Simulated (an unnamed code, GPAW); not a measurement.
# Cost against accuracy in the optics of SnSeS (model structure), part 2 of 2

Settings are changed, step by step, from a base run on SnSeS (model structure). The structure is a model built here, which may or may not match a known phase. The cell is first relaxed with the unnamed code.

GPAW 26.7.0; DFT, RPBE, plane-wave PAW (GPAW data sets), scalar-relativistic, RPA, optical limit.

So far. Step 6 (Broadening, 0.02 eV): The static polarisability stays at 3.79 Å. Step 7 (Fewer bands): The static polarisability goes from 3.79 to 3.75 Å.

**9. Local-field cutoff, 100 eV**

The size of the dielectric matrix is changed.

File df.py:

```python
from gpaw.response.df import DielectricFunction

df = DielectricFunction('full.gpw', frequencies={'type': 'nonlinear', 'domega0': 0.03, 'omega2': 8},
                        ecut=100,
                        eta=0.1,
                        nbands=52,
                        truncation='2D',
                        txt='df.txt')
for direction in ['z']:
    df.get_polarizability(xc='RPA', direction=direction, filename=f'df_{direction}.csv')
```

Command:

```
> OMP_NUM_THREADS=1 python df.py
```

Numbers of over 12 decimals in the logs are rounded to 6 here.

Output:

```text
Using integrator: PointIntegrator
NonLinearFrequencyDescriptor(from 0.000 to 41.402 eV, 440 points)
Nonperiodic BCs:  [False False  True]
Using integrator: PointIntegrator
NonLinearFrequencyDescriptor(from 0.000 to 41.402 eV, 440 points)
Nonperiodic BCs:  [False False  True]

Calculating chi0 body with:
    Ground state adapter containing:
    Number of spins: 1
    Number of kpoints: 324
    Number of irreducible kpoints: 37
    Number of completely occupied states: 13
    Number of partially occupied states: 13

    Linear response parametrization:
    q_c: [0.0, 0.0, 0.0]
[...]
Calculating chi0 optical extensions with:
    Ground state adapter containing:
    Number of spins: 1
    Number of kpoints: 324
    Number of irreducible kpoints: 37
    Number of completely occupied states: 13
    Number of partially occupied states: 13

    Linear response parametrization:
    Number of frequency points: 440
    Planewave cutoff: 100.0
    Number of bands: 52
    Number of planewaves: 553
    Broadening (eta): 0.1
Integrating chi0 head and wings.

Symmetries of q_c:
    Direct symmetries (Uq -> q): 6
    Indirect symmetries (TUq -> q): 6
In total 12 allowed symmetries.

37 groups of equivalent kpoints. 88.580247% reduction.

Integral kind: spectral function wings
```

The runs together. The Im polarisability per area by photon energy; read off at these points:

```csv
photon energy (eV),base run (Å),"local-field cutoff, 100 eV (Å)"
0.0,0,0
1.0,4.2e-4,4.1e-4
2.0,0.00113,0.00111
3.0,0.0118,0.0109
4.0,0.00867,0.00875
5.0,0.0183,0.0166
6.0,0.0294,0.0294
7.0,0.0553,0.0544
8.0,0.117,0.114
9.0,0.177,0.177
9.4,0.216,0.217
10.0,0.108,0.109
11.0,0.128,0.129
12.0,0.171,0.172
13.0,0.221,0.220
14.0,0.410,0.422
15.0,0.382,0.374
16.0,0.562,0.564
17.0,0.944,0.937
18.0,1.30,1.26
```

The Im polarisability per area (base run) has a distinct peak at 9.42 eV. 

**10. Tetrahedron sum**

Another way to do the sum over the zone.

File df.py:

```python
from gpaw.response.df import DielectricFunction

df = DielectricFunction('full.gpw', frequencies={'type': 'nonlinear', 'domega0': 0.03, 'omega2': 8},
                        ecut=50,
                        eta=0.1,
                        nbands=52,
                        truncation='2D',
                        integrationmode='tetrahedron integration',
                        txt='df.txt')
for direction in ['x']:
    df.get_polarizability(xc='RPA', direction=direction, filename=f'df_{direction}.csv')
```

Command:

```
> OMP_NUM_THREADS=1 python df.py
```

Output:

```text
Using integrator: TetrahedronIntegrator
NonLinearFrequencyDescriptor(from 0.000 to 41.402 eV, 440 points)
Nonperiodic BCs:  [False False  True]
Using integrator: TetrahedronIntegrator
NonLinearFrequencyDescriptor(from 0.000 to 41.402 eV, 440 points)
Nonperiodic BCs:  [False False  True]

Calculating chi0 body with:
    Ground state adapter containing:
    Number of spins: 1
    Number of kpoints: 324
    Number of irreducible kpoints: 37
    Number of completely occupied states: 13
    Number of partially occupied states: 13

    Linear response parametrization:
[...]
37 groups of equivalent kpoints. 88.580247% reduction.

Calculating chi0 optical extensions with:
    Ground state adapter containing:
    Number of spins: 1
    Number of kpoints: 324
    Number of irreducible kpoints: 37
    Number of completely occupied states: 13
    Number of partially occupied states: 13

    Linear response parametrization:
    Number of frequency points: 440
    Planewave cutoff: 50.0
    Number of bands: 52
    Number of planewaves: 189
    Broadening (eta): 0.1
Integrating chi0 head and wings.

Symmetries of q_c:
    Direct symmetries (Uq -> q): 6
    Indirect symmetries (TUq -> q): 6
In total 12 allowed symmetries.

37 groups of equivalent kpoints. 88.580247% reduction.
```

Numbers from this step:

- static polarisability along x: 3.809 Å
- strongest absorbance peak: 4.791 eV
- peak absorbance: 19.58 %

The tetrahedron sum gives smoother curves; where it departs from the point sum, at least one of the two isn't converged on this mesh.

The absorbance of the free sheet has structure finer than the step of the table below, so its rows give means over 0.5 eV, whole bins alone (the curve runs from 0 to 18.0 eV). Peaks (eV: height): base run 3.68: 14.8, 4.89: 17.5, 6.66: 16.0, 8.96: 9.07; tetrahedron sum 4.79: 19.6, 6.66: 16.3, 8.96: 8.93.

The runs together. The absorbance of the free sheet by photon energy; means over each step:

```csv
photon energy (eV),base run (%),tetrahedron sum (%)
0.5,0.0119,0.0108
1.0,0.0704,0.0603
1.5,0.677,0.526
2.0,1.80,1.76
2.5,2.96,2.50
3.0,4.41,3.31
3.5,11.2,10.4
4.0,11.2,12.7
4.5,13.2,14.7
5.0,14.8,16.8
5.5,12.0,12.9
6.0,11.8,12.2
6.5,14.4,14.4
7.0,10.00,10.5
7.5,5.99,5.68
8.0,4.57,4.79
8.5,7.01,6.93
9.0,8.77,8.52
9.5,6.75,7.05
10.0,6.11,5.68
10.5,4.74,4.86
11.0,4.52,4.62
11.5,4.55,4.57
12.0,4.17,4.44
12.5,4.03,3.99
13.0,3.45,3.50
13.5,3.36,3.45
14.0,3.58,3.73
14.5,3.42,3.48
15.0,3.37,3.37
15.5,3.10,3.16
16.0,2.69,2.67
16.5,2.23,2.17
17.0,1.98,1.91
17.5,2.03,2.23
```

The static polarisability goes from 3.79 to 3.81 Å and the strongest peak goes from 4.90 to 4.79 eV.

**11. Result**

Missteps, static runs and runs along another axis are left out of this table.

The runs compared:

```csv
no.,run,static polarisability along x (Å)
1,"dielectric function, RPA",3.792
2,"broadening, 0.02 eV (k not converged)",3.794
3,fewer bands,3.754
4,tetrahedron sum,3.809
```

**12. Outcome**

| Item | Value |
| --- | --- |
| static polarisability along x | 3.79 Å |
| strongest absorbance peak | 4.90 eV |
| peak absorbance | 17.5 % |

What this shows: The static polarisability changes by under 1 % in “fewer bands”, “tetrahedron sum” and “broadening, 0.02 eV”. In the base run the highest peak of the absorbance is 17.5 % of normally incident light, at 4.90 eV (E ∥ x, up to 18 eV). Excitons and phonon-assisted transitions are missing; RPBE gaps are as a rule too small, which pulls the onset down and the polarisability up. Spin-orbit coupling is left out although heavy atoms are present. The sum runs over mesh points, so small or evenly spaced maxima can still be ripples of the mesh. The curves end at 18 eV, about where the summed bands run out. GPAW gives the polarisability directly, with the Coulomb interaction cut off across the sheet.

[Machine, clock and banner lines and Python warnings are left out of the logs.]

[Logs are printed without paths, hosts, clocks, repeated set-up lines and the standing remarks that a program may print on its own settings, such as how far it seeks lower states.]

[Hosts, paths, dates, database ids (printed as entryN), source tags and the programs' standing remarks are cut or masked in the printed files.]
